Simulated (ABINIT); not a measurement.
# KI (Pm-3m): G0W0 in ABINIT against the bands in the self-energy

Aim: move the bands in the self-energy of a G0W0 run on KI (Pm-3m) over a wide range.

Method: LDA and many-body steps on it, plane waves, in ABINIT 10.8.3.

Report form: the programs' logs are mostly left out.

### 1. Starting point

It takes space group Pm-3m (No. 221, cubic). The conventional cell has a = 4.291 Å, b = 4.291 Å, c = 4.291 Å, α = 90.00°, β = 90.00°, γ = 90.00°. Nearest to K lie 8 I at 3.72 Å. Nearest to I lie 8 K at 3.72 Å. Farther neighbours and most contacts between anions are not listed.

As a file:

```cif
data_structure
_symmetry_space_group_name_H-M 'P 1'
_symmetry_Int_Tables_number 1
_cell_length_a 4.2912
_cell_length_b 4.2912
_cell_length_c 4.2912
_cell_angle_alpha 90.000
_cell_angle_beta 90.000
_cell_angle_gamma 90.000
_cell_volume 79.02
loop_
_atom_site_label
_atom_site_type_symbol
_atom_site_fract_x
_atom_site_fract_y
_atom_site_fract_z
_atom_site_occupancy
K1 K 0.00000 0.00000 0.00000 1
I2 I 0.50000 0.50000 0.50000 1
```

The cell and positions are those that the Materials Project relaxed with its own functionals (PBE, PBE+U or r2SCAN), kept fixed. This is not the form that KI usually takes at ambient conditions. Spin-orbit coupling is left out unless a step names it.

### 2. Screening, 2×2×2 mesh, 136 bands, screening to 176.9 eV

This step: ABINIT 10.8.3; RPA screening on LDA, plane waves, norm-conserving pseudopotentials.

The RPA dielectric matrix is built and inverted for each q.

Contents of run.abi:

```
acell 3*1.0 Angstrom
rprim 
  4.291196660000 0.000000000000 0.000000000000
  0.000000000000 4.291196660000 0.000000000000
  0.000000000000 0.000000000000 4.291196660000
ntypat 2
znucl 19 53
natom 2
typat 1 2
xred 
  0.000000000000 0.000000000000 0.000000000000
  0.500000000000 0.500000000000 0.500000000000
pp_dirpath "pseudos"
pseudos "K.upf, I.upf"
ecut 32
ngkpt 2 2 2
nshiftk 1
shiftk 0 0 0
kptopt 1
chksymbreak 0
istwfk *1
occopt 1
irdwfk 1
optdriver 3
nband 136
ecuteps 6.5
inclvkb 2
awtr 1
symchi 1
indata_prefix "in"
outdata_prefix "out"
tmpdata_prefix "tmp"
```

Launch:

```
$ OMP_NUM_THREADS=1 mpirun -n 4 abinit run.abi > log
```

It took 7.8 s on 4 MPI ranks of Arm Neoverse V1, shared host; peak memory 0.67 GiB; 31 s of CPU time.

Numbers from this step:

```
ε∞ with local fields, on this mesh, along the program's q direction : 4.805
the same without local fields                                       : 5.749
plasma frequency                                                    : 16.71 eV
plane waves in the screening matrix                                 : 437
```

Local fields lower ε∞ by 16 %. On a Γ-centred mesh this coarse the value itself is usually too large, while a short band sum pulls it down.

### 3. 16 bands

This step: G0W0 on LDA, plane waves, norm-conserving pseudopotentials.

Edit run.abi of step 2 so:

```diff
@@ -23,8 +23,17 @@
 irdwfk 1
-optdriver 3
-nband 136
+optdriver 4
+nband 16
+gwcalctyp 0
+ecutsigx 32
+symsigma 1
+nkptgw 2
+kptgw 
+  0.5000000000 0.5000000000 0.0000000000
+  0.0000000000 0.0000000000 0.0000000000
+bdgw 
+  6 10
+  6 11
 ecuteps 6.5
-inclvkb 2
-awtr 1
-symchi 1
+irdscr 1
+ppmodel 1
 indata_prefix "in"
```

Wall time 4.8 s (4 MPI ranks); peak memory 0.69 GiB.

This step gave:

| Item | Value |
| --- | --- |
| G0W0 gap on the points computed | 4.464 eV |
| starting gap on the mesh | 2.984 eV |
| k of the valence top | 0.5, 0.5, 0 |
| k of the conduction bottom | 0, 0, 0 |
| Z at the valence top | 0.823 |
| Z at the conduction bottom | 0.846 |
| least direct G0W0 gap on the computed points | 4.956 eV |

### 4. 19 bands

Edit run.abi of step 3 so:

```diff
@@ -24,3 +24,3 @@
 optdriver 4
-nband 16
+nband 19
 gwcalctyp 0
```

Run time: 5.3 s. Hardware: 4 MPI ranks; peak memory 0.69 GiB.

This step gave:

```
G0W0 gap on the points computed              : 4.484 eV
starting gap on the mesh                     : 2.984 eV
k of the valence top                         : 0.5, 0.5, 0
k of the conduction bottom                   : 0, 0, 0
Z at the valence top                         : 0.818
Z at the conduction bottom                   : 0.842
least direct G0W0 gap on the computed points : 4.927 eV
```

### 5. 40 bands

The self-energy is evaluated for the states that the input lists, and the levels follow from it, in one-shot runs by the linearised quasiparticle equation.

Edit run.abi of step 4 so:

```diff
@@ -24,3 +24,3 @@
 optdriver 4
-nband 19
+nband 40
 gwcalctyp 0
```

It took 7.7 s on 4 MPI ranks; peak memory 0.7 GiB; 30 s of CPU time.

This step gave:

```yaml
g0w0_gap_on_the_points_computed: 4.806 eV
starting_gap_on_the_mesh: 2.984 eV
k_of_the_valence_top: 0.5, 0.5, 0
k_of_the_conduction_bottom: 0, 0, 0
least_direct_g0w0_gap_on_the_computed_points: 5.225 eV
```

The gap on the mesh goes from 2.98 eV to 4.81 eV, a correction of +1.82 eV.

### 6. 83 bands

Edit run.abi of step 5 so:

```diff
@@ -24,3 +24,3 @@
 optdriver 4
-nband 40
+nband 83
 gwcalctyp 0
```

Run time: 13 s. Hardware: 4 MPI ranks; peak memory 0.75 GiB; 51 s of CPU time.

Numbers from this step:

```yaml
g0w0_gap_on_the_points_computed: 4.966 eV
starting_gap_on_the_mesh: 2.984 eV
k_of_the_valence_top: 0.5, 0.5, 0
k_of_the_conduction_bottom: 0, 0, 0
least_direct_g0w0_gap_on_the_computed_points: 5.365 eV
```

Against the run before, the gap moves by +0.160 eV.

### 7. 136 bands

Edit run.abi of step 6 so:

```diff
@@ -24,3 +24,3 @@
 optdriver 4
-nband 83
+nband 136
 gwcalctyp 0
```

Wall time 19 s (4 MPI ranks); peak memory 0.85 GiB.

Numbers from this step:

```yaml
g0w0_gap_on_the_points_computed: 5.019 eV
starting_gap_on_the_mesh: 2.984 eV
k_of_the_valence_top: 0.5, 0.5, 0
k_of_the_conduction_bottom: 0, 0, 0
least_direct_g0w0_gap_on_the_computed_points: 5.41 eV
```

Against the run before, the gap moves by +0.053 eV.

### 8. The runs together

Times are wall times on 4 MPI ranks of Arm Neoverse V1, shared host, good to a factor of about two. A run's time includes the screening step that it read.

```csv
run,mesh,bands,screening cutoff (eV),DFT gap (eV),gap on the mesh (eV),direct (eV),ε∞ used,time
16 bands,2×2×2,16,176.9,2.984,4.464,4.956,4.81,13 s
19 bands,2×2×2,19,176.9,2.984,4.484,4.927,4.81,13 s
40 bands,2×2×2,40,176.9,2.984,4.806,5.225,4.81,15 s
83 bands,2×2×2,83,176.9,2.984,4.966,5.365,4.81,21 s
136 bands,2×2×2,136,176.9,2.984,5.019,5.410,4.81,27 s
```

### 9. Outcome

| Item | Value |
| --- | --- |
| 16 bands | 4.464 eV |
| 19 bands | 4.484 eV |
| 40 bands | 4.806 eV |
| 83 bands | 4.966 eV |
| 136 bands | 5.019 eV |
| known limits | not at the basis limit; no spin-orbit coupling; coarse k mesh |

What this shows: The setting moved: bands in the self-energy. From 16 bands to 136 bands the gap moves by +0.56 eV, for 2.1 times the time. The last step still moves it by +0.053 eV. Bands and screening cutoff are coupled, so a series along one setting does not show full convergence. Bands and cutoff are finite, so the gap is not at the basis limit. The miss can reach some tenths of an eV and take either sign; the mesh is an error of its own. In the G0W0 runs levels were corrected at 2 k points alone, so a gap called «on the mesh» is the least over those, and an edge elsewhere would be missed. The 2×2×2 mesh is coarse for this cell, which bears on the long-range parts of exchange and screening. The many-body steps are scalar-relativistic: spin-orbit coupling is not in them.

[Paths, hosts, dates, memory and timing lines, banners, echoed tables and standing remarks are left out of the program output.]

[Logs are printed without paths, hosts, clocks, repeated set-up lines and the standing remarks that a program may print on its own settings, such as how far it seeks lower states.]

[Runs of the session that timed out or met a known fault of the program may be left out.]

[Hosts, paths, dates, database ids (printed as entryN), source tags and the programs' standing remarks are cut or masked in the printed files.]

[G0W0 gaps are taken among the corrected bands and points alone; a level outside them can change the order at an edge.]

[Where the unnamed code stands beside ABINIT at settings called matched, ABINIT's density can come from a denser mesh and the files from another edition; pairs whose starting gaps differed by over 0.03 eV were left out, so agreement reads better than it is.]
